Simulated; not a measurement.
# Pa: decay constant κ against energy, fitted and tested on a withheld row

System: Pa, 2 Pa in the cell, space group I4/mmm. Built on the (1 0 0) plane. Cell as run: a = 3.930, b = 3.168, c = 3.930 Å, angles 90.0, 90.0, 90.0°, 2 atoms. From the study “Sharvin conductance of Pa (I4/mmm)”.

Method: plane-wave DFT, LDA, PAW files; ballistic transport by layer matching (Landauer), zero bias. Settings shared by all rows: cutoff 420 eV, 10×12×10 k-mesh, Fermi-Dirac occupations, smearing width 0.05 eV, plane (1, 0, 0) Miller indices of the conventional cell, current along its normal, least span asked of the mesh across the current 70 Å. Spin-orbit coupling is left out, which matters for Pa. The open f shell has no Hubbard term, so f bands may sit at the Fermi level and add channels that the real metal lacks.

Slowest decaying state at some of the energies solved, at one transverse wavevector; energies from the Fermi level. k parallel (0, 0); listed up to 1.500000 Å⁻¹.

Computed values, one withheld:

```tsv
energy (eV)	decay constant κ (Å⁻¹)
-0.27	0.09017
-0.198	0.09717
-0.162	0.10001
-0.09	0.10450
-0.018	0.10749
0.018	?
0.09	0.10917
0.162	0.10826
0.198	0.10713
0.27	0.10327
```

Q: Fit the rows given and predict the decay constant κ at energy = 0.018 eV.

**Law.** In the two-band (Franz) model the evanescent state joins a valence and a conduction edge, with κ² ∝ (E − E_v)(E_c − E), a parabola in energy. In symbols, κ² = c0 + c1 E + c2 E², with decay constant κ in Å⁻¹.

**Fit.** Least squares on 9 rows gives c0 = 0.01167, c1 = 0.0049711 and c2 = -0.0311035.

```tsv
energy (eV)	κ²	computed	fit	computed − fit
-0.27	0.00813	0.09017	0.089779	0.000391
-0.198	0.00944	0.09717	0.097295	-0.000125
-0.162	0.01000	0.10001	0.100242	-0.000232
-0.09	0.01092	0.10450	0.104741	-0.000241
-0.018	0.01155	0.10749	0.107566	-0.000076
0.09	0.01192	0.10917	0.108929	0.000241
0.162	0.01172	0.10826	0.107977	0.000283
0.198	0.01148	0.10713	0.106934	0.000196
0.27	0.01066	0.10327	0.103657	-0.000387
```

The parabola vanishes at -0.538 and 0.698 eV, the two band edges that this loop joins in the model, and peaks at 0.0799 eV with κ = 0.109 Å⁻¹.

**Prediction.** At energy = 0.018 eV, the fit gives κ² = 0.01175, so the law predicts 0.108395 Å⁻¹. The computed value is 0.10843 Å⁻¹, 0.000035 above the prediction (under 0.1 % of it). The row lies between fitted rows, so this is an interpolation.

The run (SCF and transmission, LDA, Pa, 2 atoms, k-mesh 10×12×10, cutoff 420 eV) took 2.3 min on 4 threads of Intel Xeon 6975P-C (Granite Rapids), shared host.

[Logs are printed without paths, hosts, clocks, repeated set-up lines and the standing remarks that a program may print on its own settings, such as how far it seeks lower states.]

[Hosts, paths, dates, database ids (printed as entryN), source tags and the programs' standing remarks are cut or masked in the printed files.]
